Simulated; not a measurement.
# EuAl4: Hubbard U from linear response

Aim: a Hubbard U for Eu in EuAl4 from linear response.

Method: functionals named at each step; plane waves, collinear spin, no spin–orbit coupling.

## (1) The structure

It takes space group I4/mmm (No. 139, tetragonal). Conventional cell: a = 4.336 Å, b = 4.336 Å, c = 11.192 Å, α = 90.00°, β = 90.00°, γ = 90.00°. Nearest to Eu lie 16 Al at 3.32 to 3.54 Å. Al has 8 Al at 2.65 to 3.07 Å and 4 Eu at 3.54 Å nearest. Al has 5 Al at 2.56 to 2.65 Å and 4 Eu at 3.32 Å nearest. Farther neighbours are not listed.

Coordinates:

```cif
data_structure
_symmetry_space_group_name_H-M 'I4/mmm'
_symmetry_Int_Tables_number 139
_cell_length_a 4.3359
_cell_length_b 4.3359
_cell_length_c 11.1919
_cell_angle_alpha 90.000
_cell_angle_beta 90.000
_cell_angle_gamma 90.000
_cell_volume 210.41
loop_
_atom_site_label
_atom_site_type_symbol
_atom_site_symmetry_multiplicity
_atom_site_Wyckoff_symbol
_atom_site_fract_x
_atom_site_fract_y
_atom_site_fract_z
_atom_site_occupancy
Eu1 Eu 2 a 0.00000 0.00000 0.00000 1
Al1 Al 4 d 0.00000 0.50000 0.25000 1
Al2 Al 4 e 0.50000 0.50000 0.11422 1
```

The cell comes from a database of computed structures, and need not be the one that the compound takes in experiment.

## (2) The magnetic state

The response depends on the magnetic state, so a state is chosen first, with a typed U.

2 starts were run under PBE with U = 6.12 eV on Eu f; the lowest per atom is taken, and its run is shown. Energies are taken at zero occupation width.

Contents of input.yaml:

```yaml
crystal:
  lattice:
    - [-4.3358721, 4.3358721, 11.19192152]
    - [0.0, 0.0, 11.19192152]
    - [0.0, 4.3358721, 0.0]
  atoms:
    - { symbol: Eu, position: [0.0, 0.0, 0.0], spin: 7.0 }
    - { symbol: Eu, position: [0.5, 0.0, 0.0], spin: -7.0 }
    - { symbol: Al, position: [0.0, 0.25, 0.5] }
    - { symbol: Al, position: [0.5, 0.25, 0.5] }
    - { symbol: Al, position: [0.5, 0.75, 0.5] }
    - { symbol: Al, position: [0.0, 0.75, 0.5] }
    - { symbol: Al, position: [0.0, 0.61421814, 0.0] }
    - { symbol: Al, position: [0.5, 0.61421814, 0.0] }
    - { symbol: Al, position: [0.0, 0.38578186, 0.0] }
    - { symbol: Al, position: [0.5, 0.38578186, 0.0] }
magnetization:
  spin_polarized: true
kpoints:
  mp_grid: { grid: [13, 13, 13] }
hamiltonian:
  xc: pbe
  hubbard: { sites: [{ species: Eu, l: f, u_eff: 6.12 }] }
scf:
  occupations: { method: fermi_dirac, width: 0.1 }
output:
  eigenvalues: true
  write_density: true
  write_potential: true
  elf: true
  volumetric_format: npy
```

Launch:

```
$ dft run input.yaml --threads 2 --pin off --max-ram 5120MiB --backend cpu --events-out ev --progress --plain --runs-dir out
```

Numbers of over 12 decimals in the logs are rounded to 6 here.

Output:

```text
Eu: projections on atomic orbitals take those of the free atom [Kr 4d10] 4f7 5s2 5p6 5d0 6s2, of charge +0.00 (hamiltonian.pseudopotentials.projection_atoms); the dataset's partial waves leave at most 1.0e-3 of an orbital's norm unspanned inside its sphere
Al: projections on atomic orbitals take those of the free atom [Ne] 3s2 3p1, of charge +0.00 (hamiltonian.pseudopotentials.projection_atoms); the dataset's partial waves leave at most 3.3e-8 of an orbital's norm unspanned inside its sphere
Engine: dft, aarch64-unknown-linux-gnu
Pseudopotentials: kind: paw
Pseudopotential: Eu, paw, valence charge 17, recommended cutoff 420 eV (normal), Eu.paw
Pseudopotential: Al, paw, valence charge 3, recommended cutoff 420 eV (normal), Al.paw
Functional definition: PBE
  parameter kappa = 0.804
  parameter beta = 0.066725
  exchange = pbe_x(kappa = kappa, mu = beta*pi^2/3)
  correlation = pbe_c(beta = beta)
Crystal: 10 atoms, lattice volume = 210.406 Å³
Basis set: ecut = 420 eV, 4133 PW (Γ)
Bands: 51, of which v1, the nominal top of the filled ones, is band 29 counted from 1 (28 counted from 0)
Symmetry: 16 space group operations
Space group: P4/mmm (ITA 123), of the structure as read, at distance tolerance 5.9e-5 Å
Magnetic group: BNS 123.350 (UNI 1010), of the structure as read, at distance tolerance 5.9e-5 Å
k-points: 196 of 2197
Non-local potential: Eu, projectors of the file, l = 0: 3, l = 1: 2, l = 2: 2, l = 3: 3
Non-local potential: Al, projectors of the file, l = 0: 2, l = 1: 2, l = 2: 1
[...]
Spin contamination: 7.0524 ħ² per cell (⟨S²⟩ above its minimum at these occupations)
Per-site moments (μB) at R_I (Å): [(6.936382, 1.370220), (-6.936383, 1.370220), (-3.371681047092891e-8, 1.092098), (-3.371681015393318e-8, 1.092098), (-3.371681051355081e-8, 1.092098), (-3.371681043586574e-8, 1.092098), (0.00226398, 1.054614), (-0.00226405, 1.054614), (0.00226398, 1.054614), (-0.00226405, 1.054614)]
Free energy (F): -21835.188712 eV
Harris-Foulkes:  -21835.188712 eV  (|F-HF|=4.15e-10)
Internal energy: -21835.088448 eV  (E = F + TS)
E sigma→0 (E₀):  -21835.138580 eV
Entropy (-TS):   -0.100264 eV (-10.026 meV/atom)
Fermi energy:    8.475905 eV
--- Per-component energies (eV) ---
  E_band       = -26.076878
  E_kinetic    = 882.841482
  E_local      = -4961.056754  (includes V_loc(G=0)·N_el)
  E_nonlocal   = 1040.052175
  E_hartree    = 2084.667390
  E_xc         = -670.053174
  E_vxc        = -634.446368  (∫ρ·V_xc dr)
  E_hubbard    = 0.356403  (on-site DFT+U / exact-exchange correction)
  E_vhub       = -41.886023  (the Hubbard potential's part of the band-sum identity)
  E_paw        = -16520.676761  (= ΣΔE_a)
  E_vpaw       = -480.914569  (= ΣTr[D̂ρ^β])
  E_aug_tail   = -0.000018  (compensation charges beyond the density's cutoff)
  E_ewald      = -3691.219192
  E_smearing   = -0.100264  (= −TS)
  E_closure    = 0.000000  (closes the sum)
  Σ components = -21835.188712   (vs F -21835.188712, Δ=0.00e0)
--- Band table (eV; the first three rows and the last of 392) ---
  k-point 0 ↑: bands = [... 25 lower, 7.4917, 7.6089, 7.9367, 8.0949, 9.0906, 9.1095, 9.1095, 9.3584, ... 18 higher]
  k-point 1 ↑: bands = [... 25 lower, 7.6595, 7.6668, 8.1895, 8.5098, 8.6656, 8.8626, 9.1162, 9.3745, ... 18 higher]
  k-point 2 ↑: bands = [... 25 lower, 7.5263, 7.7003, 8.1015, 8.6305, 8.7266, 9.2589, 9.4897, 9.6195, ... 18 higher]
  k-point 195 ↓: bands = [... 25 lower, 6.6595, 6.9383, 8.4222, 8.5813, 8.8952, 9.1590, 9.1590, 9.2875, ... 18 higher]
Occupation matrices written to <dir>
[key lines of the parts left out:]
SCF converged after 16 iterations (8 of them in the search for the orbital order of the open f shells)
Magnetization: -0.0000 μB (29.0000 up, 29.0000 down)
```

Elapsed: 8.1 min, on 2 threads of Arm Neoverse V1, shared host; peak memory 3.4 GiB.

| start | atoms | final state | energy (meV an atom) |
| --- | --- | --- | --- |
| parallel + | 5 | ferromagnetic | 0.3 |
| compensated q=(1/2,1/2,1/2) +− | 10 | antiferromagnetic | 0.0 |

Spin moment in the sphere by atom:

```
atom  spin moment in the sphere (μB)
 Eu1                            6.94
 Eu2                           -6.94
 Al3                            0.00
 Al4                            0.00
 Al5                            0.00
 Al6                            0.00
 Al7                            0.00
 Al8                            0.00
 Al9                            0.00
Al10                            0.00
```

Spin density of the compensated q=(1/2,1/2,1/2) +− start:

Spin density in the ab plane at fractional z = 0.000, with atoms of Eu and Al within 0.2 Å of it.

Values in units of 1e0 e/Å³, 13 rows by 16 columns, each cell a mean:
```
 7.6  1.9  0.0  0.0  0.0  0.0  0.0 -0.8 -7.6 -1.9  0.0  0.0  0.0  0.0  0.0  0.8
 0.3  1.1  0.2  0.0  0.0  0.0  0.0  0.0 -0.3 -1.1 -0.2  0.0  0.0  0.0  0.0  0.0
 0.0  0.0  0.1  0.0  0.0  0.0  0.0  0.0  0.0  0.0 -0.1  0.0  0.0  0.0  0.0  0.0
 0.0  0.0  0.0  0.0  0.0  0.0  0.0  0.0  0.0  0.0  0.0  0.0  0.0  0.0  0.0  0.0
 0.0  0.0  0.0  0.0  0.0  0.0  0.0  0.0  0.0  0.0  0.0  0.0  0.0  0.0  0.0  0.0
 0.0  0.0  0.0  0.0  0.0  0.0  0.0  0.0  0.0  0.0  0.0  0.0  0.0  0.0  0.0  0.0
 0.0  0.0  0.0  0.0  0.0  0.0  0.0  0.0  0.0  0.0  0.0  0.0  0.0  0.0  0.0  0.0
 0.0  0.0  0.0  0.0  0.0  0.0  0.0  0.0  0.0  0.0  0.0  0.0  0.0  0.0  0.0  0.0
 0.0  0.0  0.0  0.0  0.0  0.0  0.0  0.0  0.0  0.0  0.0  0.0  0.0  0.0  0.0  0.0
 0.0  0.0  0.0  0.0  0.0  0.0  0.0  0.0  0.0  0.0  0.0  0.0  0.0  0.0  0.0  0.0
 0.0  0.0  0.0  0.0  0.0 -0.1 -0.1  0.0  0.0  0.0  0.0  0.0  0.0  0.1  0.1  0.0
 0.0  0.0  0.0  0.0  0.0 -0.1 -1.3 -1.4  0.0  0.0  0.0  0.0  0.0  0.1  1.3  1.4
 4.4  0.1  0.0  0.0  0.0  0.0 -0.4 -7.9 -4.4 -0.1  0.0  0.0  0.0  0.0  0.4  7.9
```
Columns run along a (12.8 Å), rows up along b (11.2 Å). Atoms in or near the plane, at fractional coordinates: Eu at (0.00, 0.00), Eu at (0.50, 0.00), Al at (0.00, 0.61), Al at (0.50, 0.61), Al at (0.00, 0.39), Al at (0.50, 0.39).

## (3) PBE

A run without U, to see what the plain functional makes of this start.

Edit input.yaml of step 2 so:

```diff
@@ -6,4 +6,4 @@
   atoms:
-    - { symbol: Eu, position: [0.0, 0.0, 0.0], spin: 7.0 }
-    - { symbol: Eu, position: [0.5, 0.0, 0.0], spin: -7.0 }
+    - { symbol: Eu, position: [0.0, 0.0, 0.0], spin: 7.6 }
+    - { symbol: Eu, position: [0.5, 0.0, 0.0], spin: -7.6 }
     - { symbol: Al, position: [0.0, 0.25, 0.5] }
@@ -22,3 +22,2 @@
   xc: pbe
-  hubbard: { sites: [{ species: Eu, l: f, u_eff: 6.12 }] }
 scf:
@@ -27,5 +26 @@
   eigenvalues: true
-  write_density: true
-  write_potential: true
-  elf: true
-  volumetric_format: npy
```

Output:

```text
Warning: where an SCF of this run starts from atoms to list the orders of its open shells, Eu (site 0, from 0) starts with 6.32 μB on its 4f shell and 0.68 μB on its 5d shell, in the place of the 7.60 μB that the deck gives it: its open shells can hold no more by Hund's first rule. To start from spheres of the given moment, type scf.initial_density.shell_occupations: []
[...]
Crystal: 10 atoms, lattice volume = 210.406 Å³
Basis set: ecut = 420 eV, 4133 PW (Γ)
Bands: 47, of which v1, the nominal top of the filled ones, is band 29 counted from 1 (28 counted from 0)
Symmetry: 16 space group operations
[...]
k-points: 196 of 2197
[...]
Starting moments: Σ|m| = 15.2 μB on 2 of 10 sites
[...]
SCF iter  11: F=-21835.945264 eV  HF=-21835.945264 eV  |F-HF|=1.56e-8  |Δ(HF+E_count)|=   1.40e-8  Δρ=1.85e-6 (↑1.85e-6 ↓1.85e-6)  dr2=1.61e-8  dr2_m=3.32e-9  M=0.000 μB ∫|m|=14.159 μB  ethr=1.61e-11  ⟨swp⟩=13.7  Hψ=48702  notcnv=0
SCF 1 converged in 11 iterations: F = -21835.945264 eV  dr2 = 1.61e-8
[...]
SCF converged after 11 iterations
Magnetization: 0.0000 μB (29.0000 up, 29.0000 down)
Absolute magnetization: 14.1622 μB (∫|ρ↑−ρ↓|, with the PAW one-centre terms)
[...]
Per-site moments (μB) at R_I (Å): [(6.759846, 1.370220), (-6.759846, 1.370220), (2.553034955346743e-17, 1.092098), (2.5602398705133812e-17, 1.092098), (-1.6772877533487292e-17, 1.092098), (3.0443585997653796e-17, 1.092098), (0.00129655, 1.054614), (-0.00129655, 1.054614), (0.00129655, 1.054614), (-0.00129655, 1.054614)]
Free energy (F): -21835.945264 eV
[...]
Internal energy: -21835.770825 eV  (E = F + TS)
E sigma→0 (E₀):  -21835.858045 eV
Entropy (-TS):   -0.174439 eV (-17.444 meV/atom)
Fermi energy:    8.545285 eV
[...]
--- Band table (eV; the first three rows and the last of 392) ---
  k-point 0 ↑: bands = [... 25 lower, 8.0688, 8.0688, 8.0935, 8.1157, 9.0965, 9.1420, 9.1420, 9.3044, ... 14 higher]
  k-point 1 ↑: bands = [... 25 lower, 8.0582, 8.1177, 8.3161, 8.5696, 8.6988, 8.8647, 9.0811, 9.3748, ... 14 higher]
  k-point 2 ↑: bands = [... 25 lower, 8.0872, 8.1633, 8.2234, 8.6571, 8.7562, 9.1866, 9.5173, 9.5876, ... 14 higher]
  k-point 195 ↓: bands = [... 25 lower, 8.0692, 8.0692, 8.4099, 8.5864, 8.8210, 9.1055, 9.1055, 9.3267, ... 14 higher]
```

The job ended after 2.4 min (2 threads; peak memory 2.2 GiB).

Numbers from this step:

```
magnetization  : 0 μB
final state    : antiferromagnetic
largest moment : 6.76 μB
```

## (4) PBE, one cell

The cheapest recipe shifts the site in the one cell.

Edit input.yaml of step 3 so:

```diff
@@ -19,5 +19,6 @@
 kpoints:
-  mp_grid: { grid: [13, 13, 13] }
+  mp_grid: { grid: [9, 9, 9] }
 hamiltonian:
   xc: pbe
+  hubbard: { sites: [{ species: Eu, l: f, u_eff: linear-response }] }
 scf:
```

Output:

```text
[...]
davidson cushion auto → off  (block headroom 18 ≥ Hubbard manifold empty extent 8; pin scf.eigensolver.cushion to override)
LR-U cycle 1: input U_eff = [0.000, 0.000] eV
Crystal: 10 atoms, lattice volume = 210.406 Å³
Basis set: ecut = 420 eV, 4133 PW (Γ)
Bands: 47, of which v1, the nominal top of the filled ones, is band 29 counted from 1 (28 counted from 0)
Symmetry: 16 space group operations
[...]
k-points: 75 of 729
[...]
Starting moments: Σ|m| = 15.2 μB on 2 of 10 sites
[...]
SCF iter   7: F=—  HF=-21834.988872 eV  |F-HF|=—  |Δ(HF+E_count)|=    1.11e0  Δρ=9.53e-3 (↑9.53e-3 ↓9.53e-3)  dr2=3.21e-1  dr2_m=1.04e-1  M=0.000 μB ∫|m|=13.961 μB  β_m=0.30  ethr=3.15e-4  ⟨swp⟩=7.8  Hψ=11479  notcnv=0  defer=180
[...]
spin-set hold released at iteration 7 (site moments contracting): the magnetisation degrees of freedom join the quasi-Newton model from the next iteration; the mixer history was flushed
SCF iter   8: F=—  HF=-21835.541466 eV  |F-HF|=—  |Δ(HF+E_count)|=   5.53e-1  Δρ=1.09e-2 (↑1.09e-2 ↓1.09e-2)  dr2=5.83e-1  dr2_m=9.28e-2  M=0.000 μB ∫|m|=14.394 μB  β_m=0.46  ethr=3.15e-4  ⟨swp⟩=7.2  Hψ=11290  notcnv=0  defer=55
[...]
SCF iter  17: F=—  HF=-21835.945606 eV  |F-HF|=—  |Δ(HF+E_count)|=   1.97e-6  Δρ=1.08e-5 (↑1.08e-5 ↓1.08e-5)  dr2=8.30e-7  dr2_m=9.37e-9  M=0.000 μB ∫|m|=14.158 μB  β_m=0.76  ethr=9.11e-10  ⟨swp⟩=6.0  Hψ=19333  notcnv=0
eigensolver tolerance schedule calibrated: the retry pair's looser diagonalisation under-reported the residual by θ = 0.36 (0.15/decade); ethr = c·dr2/N_el runs at the constant in force after the calibration composes with the one it found (an armed cap, an earlier calibration), c = 4.5e-2
SCF iter  18: F=—  HF=-21835.945605 eV  |F-HF|=—  |Δ(HF+E_count)|=   3.33e-7  Δρ=3.02e-5 (↑3.02e-5 ↓3.02e-5)  dr2=3.88e-6  dr2_m=6.98e-7  M=0.000 μB ∫|m|=14.157 μB  β_m=0.73  ethr=6.45e-10  ⟨swp⟩=5.0  Hψ=9452  notcnv=0  defer=1
[...]
SCF iter  23: F=-21835.945605 eV  HF=-21835.945605 eV  |F-HF|=1.09e-11  |Δ(HF+E_count)|=  1.09e-11  Δρ=1.46e-8 (↑1.46e-8 ↓1.46e-8)  dr2=3.24e-12  dr2_m=8.64e-14  M=0.000 μB ∫|m|=14.158 μB  ethr=1.00e-12  ⟨swp⟩=3.5  Hψ=6274  notcnv=0
SCF 1 converged in 23 iterations: F = -21835.945605 eV  dr2 = 3.24e-12
[...]
Starting moments: Σ|m| = 15.2 μB on 2 of 10 sites; this step starts from the density that it was given
[...]
the translation (0.5, 0, 0) carries every atom to within crystal.symmetry.tolerance of an atom of its element with the starting moment reversed, but both spin channels are solved: the Hamiltonian holds a term that the translation does not carry onto itself
[...]
SCF 2 converged in 13 iterations: F = -21835.860660 eV  dr2 = 5.69e-13
[...]
SCF 3 converged in 12 iterations: F = -21836.030570 eV  dr2 = 2.13e-12
[...]
LR-U cycle 1: largest |computed − input| of the U and V asked for = 6.2414 eV
LR-U result after 1 cycle(s), on one cell, whose images are shifted too, at d_alpha = 0.0125 eV:
  orbit [0]: n₀ = 6.7964, χ₀ = -0.6470 eV⁻¹, χ = -0.1283 eV⁻¹, U = 6.241 eV, projected Ū = 6.241 eV over the magnetic orbit of site 0 (written back: yes)
[...]
Signs of the perturbation — the screened responses to the two lie 0.26 % off their mean on orbit [0]
[...]
SCF 4 converged in 16 iterations: F = -21835.183961 eV  dr2 = 6.70e-10
SCF converged after 16 iterations
Magnetization: 0.0000 μB (29.0000 up, 29.0000 down)
Absolute magnetization: 14.5015 μB (∫|ρ↑−ρ↓|, with the PAW one-centre terms)
[...]
Per-site moments (μB) at R_I (Å): [(6.937723, 1.370220), (-6.937723, 1.370220), (1.5462967061896183e-16, 1.092098), (-7.410447562308331e-17, 1.092098), (-2.4587194008495483e-16, 1.092098), (3.0105712115372084e-16, 1.092098), (0.00271791, 1.054614), (-0.00271791, 1.054614), (0.00271791, 1.054614), (-0.00271791, 1.054614)]
Free energy (F): -21835.183961 eV
[...]
Internal energy: -21835.083513 eV  (E = F + TS)
E sigma→0 (E₀):  -21835.133737 eV
Entropy (-TS):   -0.100447 eV (-10.045 meV/atom)
Fermi energy:    8.488602 eV
[...]
--- Band table (eV; the first three rows and the last of 150) ---
  k-point 0 ↑: bands = [... 25 lower, 7.4865, 7.6092, 7.9367, 8.0954, 9.0910, 9.1090, 9.1090, 9.3585, ... 14 higher]
  k-point 1 ↑: bands = [... 25 lower, 7.6940, 8.0068, 8.0713, 8.4845, 8.7656, 8.9610, 9.0374, 9.6306, ... 14 higher]
  k-point 2 ↑: bands = [... 25 lower, 6.8222, 7.4442, 7.5226, 7.8632, 8.9719, 9.3021, 9.4658, 9.8161, ... 14 higher]
  k-point 74 ↓: bands = [... 25 lower, 6.6515, 6.9422, 8.4043, 8.6025, 8.8636, 9.1579, 9.1579, 9.2884, ... 14 higher]
Occupation matrices written to <dir>
```

It took 4.5 min on 2 threads; peak memory 1.9 GiB; 8.9 min of CPU time.

The response of each shell:

```
site  electrons  χ₀ (1/eV)  χ (1/eV)  U (eV)
 Eu1      6.796    -0.6470   -0.1283    6.24
 Eu2      6.796    -0.6470   -0.1283    6.24
```

For Eu1 the on-site elements alone give 1/χ₀ − 1/χ = 6.25 eV, the inverses of the full matrices 6.21 eV, and the program reports 6.24 eV, after an interpolation towards a dense mesh that it makes on unshifted meshes and on single cells of several shells. The state, moments and gap printed next belong to the closing SCF at this U.

This step gave:

| Property | Result |
| --- | --- |
| magnetization | 0 μB |
| final state | antiferromagnetic |
| largest moment | 6.938 μB |

U on Eu is 6.24 eV. All images of the site are shifted together here, so the value is not converged.

[end of part 1 of 2]

[Logs and program files are shortened in this print: banners, set-up blocks, solver, clock and traceback lines can be left out without a mark of their own.]

[Logs are printed without paths, hosts, clocks, repeated set-up lines and the standing remarks that a program may print on its own settings, such as how far it seeks lower states.]

[Hosts, paths, dates, database ids (printed as entryN), source tags and the programs' standing remarks are cut or masked in the printed files.]

[Where a cell is said to come from a database of computed structures, the database is the Materials Project.]
